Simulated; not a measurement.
# The GaP/InP superlattice along [001]: levels across the interface, part 2 of 4

Wanted: how the levels line up in the GaP/InP superlattice along [001]. Spin–orbit coupling is left out of the bands throughout.

DFT, LDA, plane-wave PAW, scalar-relativistic; PAW set soft_1.

So far: Starting point; Relaxing the atoms.

### Step 3. Layer-resolved bands, DOS and potential

The main run: states along the in-plane path, weighed by the side they lie on, with the projected DOS and the planar potential.

File input.yaml:

```yaml
crystal:
  lattice:
    - [4.1443528445, 0.0, 0.0]
    - [0.0, 4.1443528445, 0.0]
    - [0.0, 0.0, 21.4236353414]
  atoms:
    - { symbol: Ga, position: [0.0, 0.0, -0.0050451324] }
    - { symbol: P, position: [0.5, 0.0, 0.0524221081] }
    - { symbol: Ga, position: [0.5, 0.5, 0.1099208262] }
    - { symbol: P, position: [0.0, 0.5, 0.167516323] }
    - { symbol: Ga, position: [0.0, 0.0, 0.2250771329] }
    - { symbol: P, position: [0.5, 0.0, 0.2825930423] }
    - { symbol: Ga, position: [0.5, 0.5, 0.3401994252] }
    - { symbol: P, position: [0.0, 0.5, 0.3973486822] }
    - { symbol: In, position: [0.0, 0.0, 0.4652353467] }
    - { symbol: P, position: [0.5, 0.0, 0.5327370011] }
    - { symbol: In, position: [0.5, 0.5, 0.600260008] }
    - { symbol: P, position: [0.0, 0.5, 0.6678413802] }
    - { symbol: In, position: [0.0, 0.0, 0.7353549823] }
    - { symbol: P, position: [0.5, 0.0, 0.8028068125] }
    - { symbol: In, position: [0.5, 0.5, 0.8702265288] }
    - { symbol: P, position: [0.0, 0.5, 0.9379902587] }
kpoints:
  mp_grid: { grid: [6, 6, 2] }
scf:
  occupations: { method: fermi_dirac, width: 0.02 }
  n_extra_bands: 19
hamiltonian:
  xc: lda
  pseudopotentials: { kind: paw, paw: { folder: soft_1 }, xc_functional: pbe }
output:
  forces: true
  stress: true
  write_potential: true
  volumetric_format: []
  dos:
    projected: true
    de: 0.05
    e_range: [-30, 12]
    nscf_kmesh: { grid: [10, 10, 2] }
    method: { smearing: { sigma: 0.1, scheme: gaussian } }
  eigenstates:
    kpoints:
      - [0.5, 0.5, 0.0]
      - [0.46428571, 0.46428571, 0.0]
      - [0.42857143, 0.42857143, 0.0]
      - [0.39285714, 0.39285714, 0.0]
      - [0.35714286, 0.35714286, 0.0]
      - [0.32142857, 0.32142857, 0.0]
      # [... 26 more points ...]
      - [0.5, 0.4, 0.0]
      - [0.5, 0.45, 0.0]
    e_range: [-8.0, 6.0]
    unfold:
      supercell_matrix: [[1, 0, 0], [0, 1, 0], [0, 0, 1]]
      layers: { axis: 3, edges: [0.11262, 0.29016, 0.60269, 0.79016] }
```

On the command line:

```sh
$ dft run input.yaml --threads 4 --pin off --max-ram 11264MiB --backend cpu --events-out ev --progress --plain --runs-dir out
```

Numbers of over 12 decimals in the logs are rounded to 6 here.

The log of the run:

```text
[...]
Crystal: 16 atoms, lattice volume = 367.965 Å³
Basis set: ecut = 420 eV, 7143 PW (Γ)
Bands: 91, of which v1, the nominal top of the filled ones, is band 72 counted from 1 (71 counted from 0)
Symmetry: 4 space group operations
[...]
k-points: 32 of 72
[...]
SCF iter   1: F=—  HF=-42470.537786 eV  |F-HF|=—  |Δ(HF+E_count)|=         —  Δρ=3.65e-2  dr2=7.91e0  ethr=3.10e-3  ⟨swp⟩=8.0  Hψ=12875  notcnv=0  defer=70
[...]
SCF iter  10: F=-42468.570556 eV  HF=-42468.570556 eV  |F-HF|=1.70e-8  |Δ(HF+E_count)|=   1.08e-7  Δρ=1.89e-6  dr2=1.49e-8  ethr=6.94e-11  ⟨swp⟩=9.8  Hψ=20044  notcnv=0
SCF 1 converged in 10 iterations: F = -42468.570556 eV  dr2 = 1.49e-8
[...]
NSCF: frozen V_eff on 72 k-points
[...]
SCF converged after 10 iterations
Free energy (F): -42468.570556 eV
[...]
Internal energy: -42468.570555 eV  (E = F + TS)
E sigma→0 (E₀):  -42468.570555 eV
Entropy (-TS):   -0.000001 eV (-0.000 meV/atom)
Fermi energy:    7.053865 eV
[...]
--- Forces (eV/Å), atoms counted from 1 ---
  atom   1  Ga     0.00000000     0.00000000     0.00210135
  atom   2  P      0.00000000     0.00000000     0.01147857
  atom   3  Ga     0.00000000     0.00000000     0.00522208
  atom   4  P      0.00000000     0.00000000    -0.00333542
  atom   5  Ga     0.00000000     0.00000000     0.00189893
  atom   6  P      0.00000000     0.00000000     0.00319518
  atom   7  Ga     0.00000000     0.00000000     0.00450460
  atom   8  P      0.00000000     0.00000000    -0.00601115
  atom   9  In     0.00000000     0.00000000     0.00180292
  atom  10  P      0.00000000     0.00000000    -0.00031698
  atom  11  In     0.00000000     0.00000000     0.00663543
  atom  12  P      0.00000000     0.00000000    -0.00837099
  atom  13  In     0.00000000     0.00000000    -0.00941434
  atom  14  P      0.00000000     0.00000000    -0.00136168
  atom  15  In     0.00000000     0.00000000    -0.00826757
  atom  16  P      0.00000000     0.00000000     0.00024659
  max |Σ_I F_I| component: 7.53e-6 eV/Å
--- Stress (GPa, compression-positive) ---
       -4.640233       0.000000       0.000000
        0.000000      -4.637278       0.000000
        0.000000       0.000000      -0.004164
  P = ⅓ Tr σ = -3.0939 GPa (-30.939 kbar)
--- Band table (eV; the first three rows and the last of 32) ---
  k-point 0: bands = [... 68 lower, 5.9769, 6.5745, 6.5747, 6.8536, 7.2749, 7.3250, 7.4871, 7.9313, ... 15 higher]
  k-point 1: bands = [... 68 lower, 6.2388, 6.2395, 6.4952, 6.4959, 7.2638, 7.3847, 7.9425, 7.9635, ... 15 higher]
  k-point 2: bands = [... 68 lower, 6.2177, 6.3282, 6.4346, 6.4483, 7.7649, 8.1027, 8.3825, 8.5240, ... 15 higher]
  k-point 31: bands = [... 68 lower, 4.2395, 4.2876, 4.3632, 4.3638, 8.6684, 8.6954, 8.8360, 8.8650, ... 15 higher]
```

Elapsed: 3 min, on 4 threads of Arm Neoverse V2, shared host; peak memory 1.9 GiB.

In the SCF lines HF is the Harris–Foulkes energy and dr2 the Hartree energy of the density residual, in eV; the loop may stop once dr2 is under the threshold and the program's other checks hold. Hψ counts applications of the Hamiltonian.

This step gave:

- gap on the k-mesh: 0.4102 eV
- zero of energy: valence-band maximum
- share of occupied states in no projected shell: 0.0023 of the occupied states in the window

A(k,E), total over k along the path and E. Zero: valence-band maximum.

Ten even steps from '_' (0.1 eV⁻¹) to '@' (10.9 eV⁻¹), each cell a mean:
```
__..----::::==++**==--::----------==**++--::::::----**##++--==**--..__
====----++**++##****++++============--::__________....--====::..--====
**++====++==**++####**++------------::............::::::==++==----++**
----++==----::::::++**++++++==++======------::::::::==++====****++----
----::::....______..--====------==++==----------==----::____..::------
....__________________--------------------==--::::::..____________....
________________________::------::....______....::..__________________
______________________....::--::....__________________________________
________________..::--====------====----::........____________________
____________..--++==------++++++==--====++++++====--::..______________
________..--++++--::--++==------------++****##**++****++++::..________
....::==####++====------==******++++==----====**%%##**++++****==::....
**%%%%%%++------::--++**++======++==------======::--++++++++**@@@@%%**
@@@@**====------==++++============++++==--::....::::--++**++====**%%@@
++====--------====++==----======--::--::::....__________::--========++
......::::------==::..::::..__..::::..::::....______________..........
__________..::::..::::..__________..::....::....______________________
______..::::::::::........::::::......::....::::::::::::::....________
::::--------::::::::::......__....::::::::------================--::::
----::----::::::::....................::::--------------====--::::----
::------::::....____________________________..............::--====--::
--::....________________________________________________________..::--
```
Columns: k along the path (Å⁻¹) from 0 to 2.59; rows upwards: E (eV) from -7.5 to 4.06.

A(k,E), GaP middle over k along the path and E. Zero: valence-band maximum.

Ten even steps from '_' (0.03 eV⁻¹) to '@' (2.50 eV⁻¹), each cell a mean:
```
__..::--::::==++++--::....::::::::--++====::------====**==::--==::..__
----::::==++++##++========------====::--____________..::----....::----
++==--------====%%**==--::::::::::::::..____________..::====--::::--++
::::----::::....::**++----::::::::::::..............--++----======::::
::::......________..++--::::::::--==----::::::--------..______....::::
____________________..==--::::::------======--::::::..________________
______________________..==++==++==::..______..::::..__________________
______________________....::--::....__________________________________
________________..::::::::::::::::--::::..____________________________
____________..::==--::::::======--::::--------::::::::..______________
________..::====::::--==--::--::::::::--======--::::--====::..________
....::--****------::::::--========----::::--==##@@%%==----++++--::....
++******==::::::..::--====--::--==----::--==++--::==**==----==####**++
****++----::::..::--------========++++==--::........::++++--::::++****
**++--::::::::----++++====++++++==----::::..____________::========++**
....::--------====::..::::..__..::::..::....________________..::......
____________..::......____________....__....__________________________
__________..::......__......................::..........______________
________..::::............______....::..::....::::::::::....__________
____..::--::::::::::......______......::--======----====++++--....____
--==++==----::..__________________________....::::::::::::--++****==--
====::....____________________________________________________..::====
```
Columns: k along the path (Å⁻¹) from 0 to 2.59; rows upwards: E (eV) from -7.5 to 4.06.

A(k,E), InP middle over k along the path and E. Zero: valence-band maximum.

Values in eV⁻¹, 12 rows by 16 columns, each cell a mean:
```
0.52 0.70 0.82 0.95 1.12 0.79 0.75 0.90 1.00 0.42 0.32 0.44 1.03 0.80 0.79 0.54
1.03 0.97 0.98 0.94 1.14 1.18 0.96 0.94 0.55 0.46 0.47 0.50 0.78 1.07 0.93 1.01
0.70 0.58 0.33 0.16 0.24 0.75 0.98 0.90 0.77 0.67 0.60 0.55 0.33 0.30 0.58 0.70
0.10 0.08 0.07 0.06 0.09 0.18 0.38 0.26 0.15 0.15 0.18 0.18 0.07 0.06 0.08 0.10
0.06 0.06 0.07 0.13 0.37 0.68 0.78 0.74 0.61 0.40 0.23 0.20 0.10 0.07 0.06 0.06
0.10 0.14 0.40 0.82 0.86 0.85 0.83 0.77 0.84 1.17 1.39 1.30 0.88 0.35 0.13 0.10
0.88 1.19 1.10 0.82 0.87 1.14 1.27 1.20 0.87 0.62 0.66 0.74 1.10 1.27 1.27 0.89
1.56 1.11 0.91 0.93 0.95 0.53 0.44 0.51 0.70 0.50 0.32 0.38 0.52 0.89 1.09 1.55
0.20 0.29 0.44 0.54 0.36 0.33 0.21 0.31 0.37 0.45 0.24 0.11 0.12 0.15 0.21 0.19
0.20 0.43 0.62 0.48 0.38 0.32 0.33 0.32 0.39 0.48 0.64 0.67 0.71 0.63 0.33 0.19
1.06 0.85 0.53 0.35 0.28 0.20 0.18 0.20 0.29 0.46 0.61 0.69 0.66 0.72 0.99 1.07
0.10 0.08 0.06 0.04 0.04 0.03 0.03 0.03 0.04 0.05 0.07 0.08 0.07 0.07 0.08 0.10
```
Columns: k along the path (Å⁻¹) from 0 to 2.59; rows upwards: E (eV) from -7.5 to 4.06.

Peaks of A(k,E) at the labelled points: for each region the eleven nearest the zero at most, each over 6 % of that point's highest, less those above the energy where the solved bands run out; weight and spread sum the levels within three half widths or 0.3 eV, so near peaks share levels. Peaks of the spectral function, the first 40 of 84 rows:

| point | weight on | E (eV) | A (1/eV) | weight near the peak | rms spread of levels (eV) |
| --- | --- | --- | --- | --- | --- |
| M | total | -7.06 | 5.71 | 4 | 0.084 |
| M | total | -6.04 | 6.468 | 4 | 0.041 |
| M | total | -3.42 | 8.279 | 12 | 0.238 |
| M | total | -2.94 | 14.39 | 16 | 0.36 |
| M | total | -2.46 | 8.264 | 12 | 0.243 |
| M | total | 1.58 | 4.089 | 4 | 0.226 |
| M | total | 2.02 | 4.437 | 4 | 0.226 |
| M | total | 2.8 | 8.38 | 8 | 0.173 |
| M | total | 3.08 | 8.282 | 8 | 0.173 |
| M | GaP middle | -7.08 | 2.087 | 1.53 | 0.084 |
| M | GaP middle | -3.44 | 2.278 | 2.202 | 0.251 |
| M | GaP middle | -2.94 | 1.87 | 3.091 | 0.427 |
| M | GaP middle | -2.44 | 1.658 | 1.768 | 0.258 |
| M | GaP middle | 1.6 | 0.58 | 0.58 | 0.225 |
| M | GaP middle | 2.02 | 0.694 | 0.58 | 0.225 |
| M | GaP middle | 2.8 | 1.505 | 1.397 | 0.169 |
| M | GaP middle | 3.08 | 1.432 | 1.397 | 0.169 |
| M | InP middle | -6.02 | 2.12 | 1.374 | 0.04 |
| M | InP middle | -2.92 | 3.326 | 2.766 | 0.26 |
| M | InP middle | 1.58 | 0.915 | 0.877 | 0.225 |
| M | InP middle | 2.02 | 0.914 | 0.877 | 0.225 |
| M | InP middle | 2.8 | 1.564 | 1.498 | 0.167 |
| M | InP middle | 3.06 | 1.609 | 1.498 | 0.167 |
| Γ | total | -2.92 | 5.208 | 6 | 0.336 |
| Γ | total | -2.52 | 5.232 | 6 | 0.367 |
| Γ | total | -1.88 | 8.05 | 6 | 0.129 |
| Γ | total | -0.94 | 6.873 | 4 | 0.064 |
| Γ | total | -0.26 | 4.978 | 3 | 0.132 |
| Γ | total | 0.48 | 5.268 | 5 | 0.348 |
| Γ | total | 1.1 | 4.562 | 5 | 0.395 |
| Γ | total | 1.68 | 4.802 | 6 | 0.394 |
| Γ | total | 2.24 | 6.277 | 7 | 0.368 |
| Γ | total | 2.92 | 4.484 | 5 | 0.346 |
| Γ | total | 3.26 | 5.011 | 7 | 0.376 |
| Γ | GaP middle | -3.36 | 2.02 | 1.666 | 0.207 |
| Γ | GaP middle | -2.54 | 0.792 | 0.944 | 0.387 |
| Γ | GaP middle | -1.9 | 1.317 | 1 | 0.137 |
| Γ | GaP middle | -0.98 | 1.351 | 0.782 | 0.058 |
| Γ | GaP middle | -0.24 | 0.727 | 0.384 | 0.138 |
| Γ | GaP middle | 0.46 | 1.74 | 1.277 | 0.182 |

The DOS has structure finer than the step of the table below, so its rows give means over 0.5 eV, whole bins alone (the curve runs from -16.8 to 3.78 eV). Peaks (eV: height): total -14.92: 159, -14.22: 128; P 3p -5.72: 5.01, -2.02: 9.75, -1.52: 9.36, 2.58: 4.06; P 3s -14.42: 1.34, -9.82: 6.59, 2.58: 1.69; Ga 4p -3.52: 1.98, -2.02: 1.99, 2.58: 1.84, 3.18: 1.64; In 5p -9.42: 1.58, -2.62: 1.86, -1.52: 1.67, 2.38: 2.34.

Table of DOS by E, zero at the valence-band maximum; means over each step; 7 of 9 lines; values in states/eV/cell:

| E (eV) | total | P 3p | P 3s | Ga 4p | In 5p | Ga 4s | In 5s |
| --- | --- | --- | --- | --- | --- | --- | --- |
| -16.0 | 0 | 0 | 0 | 0 | 0 | 0 | 0 |
| -15.5 | 0.0209 | 1.9e-5 | 3.9e-4 | 7.9e-5 | 4.0e-6 | 1.2e-5 | 0 |
| -15.0 | 72.2 | 0.174 | 0.321 | 0.0652 | 0.0103 | 0.0145 | 0.00257 |
| -14.5 | 53.9 | 0.362 | 0.703 | 0.0201 | 0.128 | 0.00734 | 0.0286 |
| -14.0 | 33.9 | 0.166 | 0.0239 | 0.00451 | 0.0122 | 8.8e-4 | 0.00177 |
| -13.5 | 0 | 0 | 0 | 0 | 0 | 0 | 0 |
| -13.0 | 0 | 0 | 0 | 0 | 0 | 0 | 0 |
| -12.5 | 0.0979 | 0.00135 | 0.0491 | 0.00498 | 0.00206 | 0.0360 | 0.00326 |
| -12.0 | 1.11 | 0.0293 | 0.533 | 0.120 | 0.0306 | 0.320 | 0.0618 |
| -11.5 | 2.59 | 0.0943 | 1.22 | 0.344 | 0.147 | 0.451 | 0.275 |
| -11.0 | 4.18 | 0.171 | 2.02 | 0.574 | 0.361 | 0.523 | 0.411 |
| -10.5 | 6.77 | 0.250 | 3.52 | 0.959 | 0.642 | 0.656 | 0.495 |
| -10.0 | 9.75 | 0.244 | 5.57 | 1.32 | 1.13 | 0.438 | 0.624 |
| -9.5 | 7.09 | 0.0918 | 4.38 | 0.581 | 1.30 | 0.0892 | 0.253 |
| -9.0 | 0.414 | 0.00168 | 0.271 | 0.0252 | 0.0864 | 0.00134 | 0.00398 |
| -8.5 | 0 | 0 | 0 | 0 | 0 | 0 | 0 |
| -8.0 | 0 | 0 | 0 | 0 | 0 | 0 | 0 |
| -7.5 | 0.0127 | 0.00598 | 7.0e-6 | 2.5e-5 | 7.4e-6 | 0.00655 | 1.9e-5 |
| -7.0 | 1.31 | 0.586 | 0.0300 | 0.0230 | 0.00414 | 0.651 | 0.00472 |
| -6.5 | 5.42 | 2.36 | 0.291 | 0.452 | 0.0913 | 2.04 | 0.137 |
| -6.0 | 8.47 | 3.78 | 0.438 | 0.383 | 0.319 | 1.43 | 2.03 |
| -5.5 | 6.40 | 2.88 | 0.542 | 0.231 | 0.376 | 0.543 | 1.75 |
| -5.0 | 3.28 | 1.49 | 0.428 | 0.148 | 0.177 | 0.335 | 0.660 |
| -4.5 | 2.38 | 1.10 | 0.367 | 0.109 | 0.115 | 0.236 | 0.417 |
| -4.0 | 4.00 | 2.18 | 0.284 | 0.849 | 0.210 | 0.185 | 0.251 |
| -3.5 | 8.98 | 5.27 | 0.310 | 1.66 | 1.15 | 0.235 | 0.256 |
| -3.0 | 9.71 | 5.97 | 0.249 | 1.51 | 1.44 | 0.201 | 0.231 |
| -2.5 | 12.2 | 7.90 | 0.282 | 1.64 | 1.76 | 0.191 | 0.257 |
| -2.0 | 12.4 | 8.54 | 0.167 | 1.60 | 1.66 | 0.121 | 0.156 |
| -1.5 | 10.7 | 7.81 | 0.135 | 1.06 | 1.37 | 0.0893 | 0.110 |
| -1.0 | 7.43 | 5.72 | 0.0690 | 0.648 | 0.772 | 0.0454 | 0.0478 |
| -0.5 | 2.94 | 2.42 | 0.0234 | 0.185 | 0.234 | 0.0131 | 0.0117 |
| 0.0 | 0.347 | 0.301 | 0.00260 | 0.0125 | 0.0205 | 0.00161 | 7.1e-4 |
| 0.5 | 0.253 | 0.0668 | 0.0244 | 0.0631 | 0.00568 | 0.0660 | 0.00759 |
| 1.0 | 1.47 | 0.326 | 0.206 | 0.387 | 0.0573 | 0.336 | 0.0589 |
| 1.5 | 4.58 | 1.04 | 0.720 | 1.02 | 0.375 | 0.855 | 0.266 |
| 2.0 | 7.99 | 1.80 | 1.23 | 1.13 | 1.37 | 0.850 | 0.943 |
| 2.5 | 12.9 | 3.40 | 1.57 | 1.54 | 2.05 | 1.12 | 1.80 |
| 3.0 | 8.26 | 2.24 | 0.940 | 1.27 | 1.17 | 0.659 | 0.930 |
| 3.5 | 7.66 | 1.95 | 0.647 | 1.50 | 1.47 | 0.441 | 0.682 |

Simulated valence spectra by photon energy, shown to 13 eV, since a deeper line would dwarf them at some energies; the 100 % can be that line's tail at the edge; this run's widths, added to any smearing of the DOS itself: Gaussian 0.15 eV, Lorentzian 0.1 eV plus 0.05 an eV of depth. The intensity by binding energy, zero at the valence-band maximum; values in % of the maximum within 13 eV:

| binding energy (eV) | 21.2 eV | 60 eV | 1486.7 eV | 5950 eV |
| --- | --- | --- | --- | --- |
| -1 | 1.17 | 1.11 | 1.27 | 1.10 |
| 0 | 5.46 | 2.34 | 2.37 | 2.09 |
| 1 | 62.6 | 16.3 | 15.3 | 14.9 |
| 2 | 99.3 | 23.1 | 24.9 | 29.2 |
| 3 | 75.4 | 17.5 | 22.2 | 31.1 |
| 4 | 31.6 | 9.59 | 14.5 | 24.0 |
| 5 | 19.4 | 9.17 | 16.8 | 37.1 |
| 6 | 33.4 | 14.2 | 29.8 | 75.7 |
| 7 | 8.88 | 6.94 | 12.1 | 23.4 |
| 8 | 2.62 | 6.24 | 8.60 | 10.0 |
| 9 | 7.16 | 13.0 | 21.4 | 29.6 |
| 10 | 24.2 | 31.0 | 61.0 | 99.7 |
| 11 | 11.2 | 26.5 | 44.0 | 63.7 |
| 12 | - | 36.9 | 43.9 | 39.1 |

Maxima picked by a test of local sharpness, so broad peaks and shoulders can be missing; peaks within 0.45 eV of a curve's cut are left out. Valence peaks, by row:

| photon energy (eV) | binding energy (eV) | height (% of the maximum within 13 eV) | main shell | its share (%) |
| --- | --- | --- | --- | --- |
| 21.2 | 9.9 | 24.51 | In 5p | 32.17 |
| 21.2 | 5.8 | 35.83 | P 3p | 80.37 |
| 21.2 | 2.05 | 100 | P 3p | 71.92 |
| 21.2 | 1.55 | 90.38 | P 3p | 75.31 |
| 60 | 14.3 | 941.5 | In 4d | 94.56 |
| 60 | 9.95 | 31.08 | In 4d | 49.29 |
| 60 | 5.8 | 14.93 | P 3p | 49.63 |
| 60 | 2 | 23.23 | P 3p | 79.85 |
| 60 | 1.5 | 22.18 | P 3p | 79.03 |
| 1487 | 14.3 | 904.9 | In 4d | 85.99 |
| 1487 | 9.95 | 61.26 | P 3s | 57.22 |
| 1487 | 5.85 | 31.11 | In 5s | 35.1 |
| 1487 | 2.55 | 25.53 | P 3p | 36.82 |
| 5950 | 14.3 | 512.9 | In 4d | 93.26 |
| 5950 | 9.95 | 100 | P 3s | 65.22 |
| 5950 | 5.85 | 80.61 | In 5s | 55.73 |
| 5950 | 3.4 | 32.27 | In 5p | 22.12 |
| 5950 | 2.6 | 34.48 | In 5p | 28.08 |

[end of part 2 of 4]

[Logs are printed without paths, hosts, clocks, repeated set-up lines and the standing remarks that a program may print on its own settings, such as how far it seeks lower states.]

[Hosts, paths, dates, database ids (printed as entryN), source tags and the programs' standing remarks are cut or masked in the printed files.]

[Maps of the electrostatic potential energy from the program leave out the sawtooth potential of an applied field or a dipole correction, so their vacuum need not be flat; work functions include it.]
